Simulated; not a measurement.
# ZnO (P6_3mc): Mg_Zn, q = +1, part 2 of 2

How does the lattice of ZnO (P6_3mc) respond to Mg_Zn at charge +1, and which states lie at the filling edge? The model is a cell of 72 host atoms with 1 Zn taken out and 1 Mg put in.

Plane-wave PAW DFT, r2SCAN; relaxation and single points of a defect supercell at fixed charge in a uniform background.

So far: The structure; Geometry, r2SCAN.

### 3. Single point

Level of this step: plane-wave PAW DFT, r2SCAN; single point of a charged defect supercell on the structure relaxed with r2SCAN; PAW set soft_1.

The relaxed structure is kept and the sampling changed to a 2×2×2 shifted mesh. This run also reports how far each state near the gap is spread, and the spin density at the nuclei.

The sampling is now a 2×2×2 shifted mesh.

Input file qp1_M1.point/input.yaml:

```yaml
crystal:
  checkpoint: "../qp1_M1.relax.run"
  host: checkpoint
total_charge: 1
basis:
  ecutwfc: 500
  xc_grid: 2
hamiltonian:
  xc: r2scan
  pseudopotentials: { kind: paw, paw: { folder: soft_1 } }
kpoints:
  mp_grid: { grid: [2, 2, 2], shift: [0.5, 0.5, 0.5] }
magnetization:
  spin_polarized: true
  initial_magnetization: 1
  spin_locking: { lock_magnetization: hard }
scf:
  occupations: { method: fermi_dirac, width: 0.01 }
  max_iter: 80
output:
  forces: true
  eigenvalues: true
  charged_corrections:
    epsilon: [5.3, 5.3, 5.34]
    static_epsilon: [10.07, 10.07, 10.93]
    defect_position: [0.444444, 0.555556, 0.500209]
  eigenstates: { localisation: true }
  populations: true
  efg: {}
checkpoint:
  read: "../qp1_M1.relax.run"
  write: "../qp1_M1.point.run"
  compress: false
  write_wavefunctions: false
  write_every: 100000
```

The run is started by

```console
$ dft run input.yaml --threads 4 --pin off --max-ram 15073MiB --backend cpu --events-out ev --progress --plain --runs-dir out
```

Numbers of over 12 decimals in the logs are rounded to 6 here.

Output:

```text
[...]
crystal.checkpoint: the structure is that of <dir>, a `relax` run, at its step 4: its result, under r2scan at a charge of 1 e; 72 atoms read, 0 with a starting moment; crystal.structure_sha256 for this input is
[...]
Crystal: 72 atoms, lattice volume = 850.248 Å³
Basis set: ecut = 500 eV, 21561 PW (Γ), exchange–correlation on 144×144×160 points (8 copies of the dense FFT grid, shifted against one another)
Bands: 395, of which v1, the nominal top of the filled ones, is band 323 counted from 1 (322 counted from 0)
Symmetry: 1 space group operations
[...]
k-points: 4 of 8 (time reversal used)
[...]
Stability of the state it starts from, as read at its close in the collinear treatment: not read, because the mixer in use, unlike msr1, does not test its closes by its own steps (another_mixer); its run was given moments
Starting moments: Σ|m| = 1 μB on 72 of 72 sites; this step starts from the density that it was given
[...]
SCF iter  11: F=-138827.506767 eV  HF=-138827.506767 eV  |F-HF|=1.11e-9  |Δ(HF+E_count)|=   6.05e-8  Δρ=7.95e-7 (↑6.77e-7 ↓7.95e-7)  dr2=1.21e-8  dr2_τ=1.03e-10  dr2_m=1.71e-10  M=1.000 μB ∫|m|=1.224 μB  ethr=7.75e-12  ⟨swp⟩=3.1  Hψ=8156  notcnv=0
SCF 1 converged in 11 iterations: F = -138827.506767 eV  dr2 = 1.21e-8
[...]
this state was not tested for a lower state beside it, because the mixer in use, unlike msr1, does not test its closes by its own steps (another_mixer; see scf.mixing.algorithm and scf.lower_state_search)
SCF converged after 11 iterations
Magnetization: 1.0000 μB (323.0000 up, 322.0000 down)
Absolute magnetization: 1.2295 μB (∫|ρ↑−ρ↓|, with the PAW one-centre terms)
[...]
Per-site moments (μB) at R_I (Å): [(0.00828571, 0.812714), (0.00864123, 0.812432), (0.021380, 0.812954), [... 69 left out ...]
Free energy (F): -138827.506767 eV
[...]
Internal energy: -138827.502948 eV  (E = F + TS)
E sigma→0 (E₀):  -138827.504857 eV
Entropy (-TS):   -0.003820 eV (-0.053 meV/atom)
Fermi energy:    6.690299 (↑ 7.816516, ↓ 6.666316) eV
[...]
--- Forces (eV/Å), atoms counted from 1 ---
  atom   1  Zn    -0.00154428    -0.00328058     0.00640705
  atom   2  Zn    -0.00099123    -0.00165447     0.01082258
  [... 6 atoms left out ...]
  atom   9  Zn     0.00379265     0.00430473     0.00041835
  [... 1 atom left out ...]
  atom  11  O      0.00700495     0.00198948     0.00711321
  [... 1 atom left out ...]
  atom  13  Zn     0.01400232    -0.01182561     0.00295482
  [... 19 atoms left out ...]
  atom  33  Zn     0.00307658     0.00482999     0.00264744
  [... 1 atom left out ...]
  atom  35  O      0.00416001    -0.00095378    -0.00596668
  [... 1 atom left out ...]
  atom  37  Zn    -0.00194968    -0.00030108     0.00482275
  atom  38  Mg    -0.00405841     0.00354943    -0.01731242
  [... 1 atom left out ...]
  atom  40  O     -0.00655694     0.00230742    -0.01420796
  [... 2 atoms left out ...]
  atom  43  O      0.00274505    -0.00708580     0.00263540
  [... 1 atom left out ...]
  atom  45  Zn     0.01786138    -0.00488109     0.00254875
  [... 27 atoms left out ...]
  max |Σ_I F_I| component: 2.30e-2 eV/Å
--- PAW observables at the nuclei: V_zz in 10²¹ V/m², potentials from the cell's mean, atoms counted from 1 ---
  [... 16 lines on atoms farther from the defect left out ...]
  atom   9  Zn V_zz =    +0.257365   η = 0.6072   by run symmetry: allowed
            electrostatic potential = -3945.655954 V   contact ρ = 169865.354741 e/Å³   contact ρ_s (e/Å³): all electrons -0.132409, valence -0.122696
  [... 2 lines on atoms farther from the defect left out ...]
  atom  11  O  V_zz =    -3.417828   η = 0.0900   by run symmetry: allowed
[...]
atom  13  Zn V_zz =    -0.397149   η = 0.8299   by run symmetry: allowed
[...]
atom  33  Zn V_zz =    +0.150180   η = 0.6458   by run symmetry: allowed
[...]
atom  35  O  V_zz =    -3.489568   η = 0.1385   by run symmetry: allowed
[...]
atom  37  Zn V_zz =    -0.491369   η = 0.6076   by run symmetry: allowed
[...]
atom  38  Mg V_zz =    +0.230603   η = 0.0334   by run symmetry: allowed
[...]
atom  40  O  V_zz =    -3.569998   η = 0.0495   by run symmetry: allowed
[...]
atom  43  O  V_zz =    -3.411250   η = 0.0966   by run symmetry: allowed
[...]
atom  45  Zn V_zz =    -0.396541   η = 0.8565   by run symmetry: allowed
[...]
F Makov-Payne    = n/a  (the rows are of the electrons' constant alone; dft place-levels tells what screens the charge)
[...]
--- Band table (eV; the first three rows and the last of 8) ---
[...]
[... further k-points left out ...]
--- Löwdin populations: 72 sites ---
  site symbol       q [e]    m [muB]
     0     Zn     10.5096     0.0041
     1     Zn     10.5090     0.0043
  [... 6 atoms left out ...]
     8     Zn     10.5119     0.0037
  [... 1 atom left out ...]
    10      O      7.3332     0.0143
  [... 1 atom left out ...]
    12     Zn     10.5114     0.0037
  [... 19 atoms left out ...]
    32     Zn     10.5119     0.0037
  [... 1 atom left out ...]
    34      O      7.3324     0.0162
  [... 1 atom left out ...]
    36     Zn     10.5114     0.0037
    37     Mg      8.4171    -0.0008
  [... 1 atom left out ...]
    39      O      7.3309     0.0171
  [... 2 atoms left out ...]
    42      O      7.3332     0.0143
  [... 1 atom left out ...]
    44     Zn     10.5114     0.0037
  [... 27 atoms left out ...]
  spilling = 0.009024 (of n_electrons = 645.000000)
```

Wall time 8 min (4 threads of Arm Neoverse V2, shared host); peak memory 8.2 GiB; 30 min of CPU time.

Reading the cycles: dr2 is the Hartree energy of the density residual (eV), the measure of convergence; HF is the Harris–Foulkes estimate of the energy, which meets the free energy F at convergence.

Under r2SCAN at a 2×2×2 shifted mesh the largest force component on this structure is 0.02 eV/Å.

From eigenstates.tsv, first k-point; energies on the run's zero. The participation number counts the atoms that a state is spread over, of 72; bands count from 0.

```
spin  band  energy (eV)  occupation  participation  largest share on  share
down   317        6.390        1.00           52.5               O36   0.04
down   318        6.413        1.00           47.6               O27   0.04
down   319        6.438        1.00           60.5               O60   0.03
down   320        6.448        1.00           54.0               O39   0.04
down   321        6.576        1.00           61.3               O51   0.02
down   322        6.647        0.87           62.4               O52   0.02
down   323        9.530        0.00           71.1               O55   0.02
down   324       10.389        0.00           59.4               O63   0.02
down   325       10.437        0.00           59.1              Zn34   0.03
down   326       10.697        0.00           70.0                O4   0.02
down   327       11.309        0.00           56.9               O27   0.03
  up   317        6.353        1.00           47.8               O36   0.04
  up   318        6.374        1.00           48.3               O27   0.04
  up   319        6.395        1.00           60.4               O60   0.03
  up   320        6.405        1.00           53.4               O39   0.04
  up   321        6.537        1.00           61.5               O51   0.02
  up   322        6.608        1.00           62.7               O52   0.02
  up   323        9.508        0.00           71.1               O55   0.02
  up   324       10.368        0.00           59.3               O63   0.02
  up   325       10.417        0.00           59.1              Zn34   0.03
  up   326       10.677        0.00           70.0                O4   0.02
  up   327       11.290        0.00           56.9               O27   0.03
```

Valence electrons by atom (Löwdin), nearest atoms first, with the excess over far atoms of the same element, which can also hold differences between inequivalent host sites (the log counts sites from 0):

```
atom  distance from the centre (Å)  electrons  excess
Mg38                          0.00      8.417       -
 O35                          1.97      7.332   0.033
 O43                          1.97      7.333   0.034
 O11                          1.97      7.333   0.034
 O40                          1.97      7.331   0.032
Zn13                          3.21     10.511   0.002
Zn33                          3.21     10.512   0.003
Zn37                          3.21     10.511   0.002
```

The atoms' spheres hold 1.05 of the 1 μB, none over 0.03 μB.

Contact couplings A = (2/3) μ0 ge μB gN μN ρs / (2S h), for each element's most abundant magnetic isotope:

```csv
atom,isotope,distance from the centre (Å),contact spin density (e/Å³),A (MHz)
Zn50,67Zn,7.65,-0.164,-6.8
Zn18,67Zn,7.65,-0.163,-6.8
Zn10,67Zn,6.13,-0.159,-6.6
Zn42,67Zn,6.14,-0.158,-6.6
Zn21,67Zn,4.55,-0.158,-6.6
Zn58,67Zn,6.13,-0.158,-6.6
Zn66,67Zn,6.13,-0.158,-6.6
Zn2,67Zn,6.13,-0.158,-6.6
Zn26,67Zn,6.13,-0.158,-6.5
Zn61,67Zn,5.58,-0.156,-6.5
```

From the caveats of place-levels on the r2SCAN run of this state at a 2×2×2 shifted mesh, each cut to its opening words:

- charge +1 (1 μB): it parts from the run at its places by a charge that spreads by about 3.3 Å along one vector (1.5 Å or more is wide), by its potential at epsilon [5.3, 5.3, [...]
- charge +1 (1 μB): a band-filling correction moves a carrier to the host's band edge, which changes its energy by -0.214 eV
- charge +1 (1 μB): its moments are held at its close (magnetization.spin_locking), by a field of 0.024 eV a Bohr magneton, and its energy and levels are of the state that this [...]
- charge +1 (1 μB): flagged: stability check not made

### 4. Results

```yaml
charge: +1
total_moment: 1.00 μB, locked in the input
energy_gained_in_the_first_finished_relaxation_of_this_state_as_set_up: 1.08 eV, from the randomly displaced start
largest_displacement_from_the_ideal_sites: 0.01 Å
neighbours_of_mg38: O 1.97, O 1.97, O 1.97, O 1.97, Zn 3.20, Zn 3.20, Zn 3.21, Zn 3.21, Zn 3.21, Zn 3.21, O 3.22, Zn 3.23, Zn 3.23, Zn 3.23 Å
move_of_mg38_off_its_site: 0.00 Å
states_at_the_filling_edge: filled in part
```

**Reading.** At charge +1 the cell relaxes by 1.08 eV from its start (a figure that depends in part on that start) in its first finished relaxation; after the last one (r2SCAN) atoms stand up to 0.01 Å from the ideal sites. place-levels (r2SCAN) holds charge +1 at 1 μB, and puts (+1/0) at 0.00 eV (with band filling) above the valence top, with a gap of 1.23 eV. The energy fell by 1.083 eV from the randomly displaced start; against the sites as typed, O36 ends farthest off, by 0.01 Å. Against a neutral run at the same places, place-levels reads the difference in charge as wide (3.34 Å where it is widest against the cell, wide from 1.46 Å); the carrier so read can be that of either run. Under r2SCAN at a 2×2×2 shifted mesh, some levels at the filling edge are filled in part, under a smearing of 0.01 eV. Under r2SCAN at a 2×2×2 shifted mesh, the place-levels run that reads this state adds a band-filling term of -0.21 eV, which it does where it finds carriers beyond a band edge of the host. Under r2SCAN the spin or a carrier reads as spread out; as far as it is, those hyperfine couplings shrink as the cell grows and aren't those of a centre alone. Limits: r2SCAN makes the gap too small and tends to spread out bound carriers.

[Logs are printed without paths, hosts, clocks, repeated set-up lines and the standing remarks that a program may print on its own settings, such as how far it seeks lower states.]

[Hosts, paths, dates, database ids (printed as entryN), source tags and the programs' standing remarks are cut or masked in the printed files.]

[A defect's name tells the site on which it was built; relaxed atoms can leave that site.]

[For some hosts the program warned that the k-mesh of the response run may be too coarse for force constants and the static dielectric constant; such warnings are not shown here.]
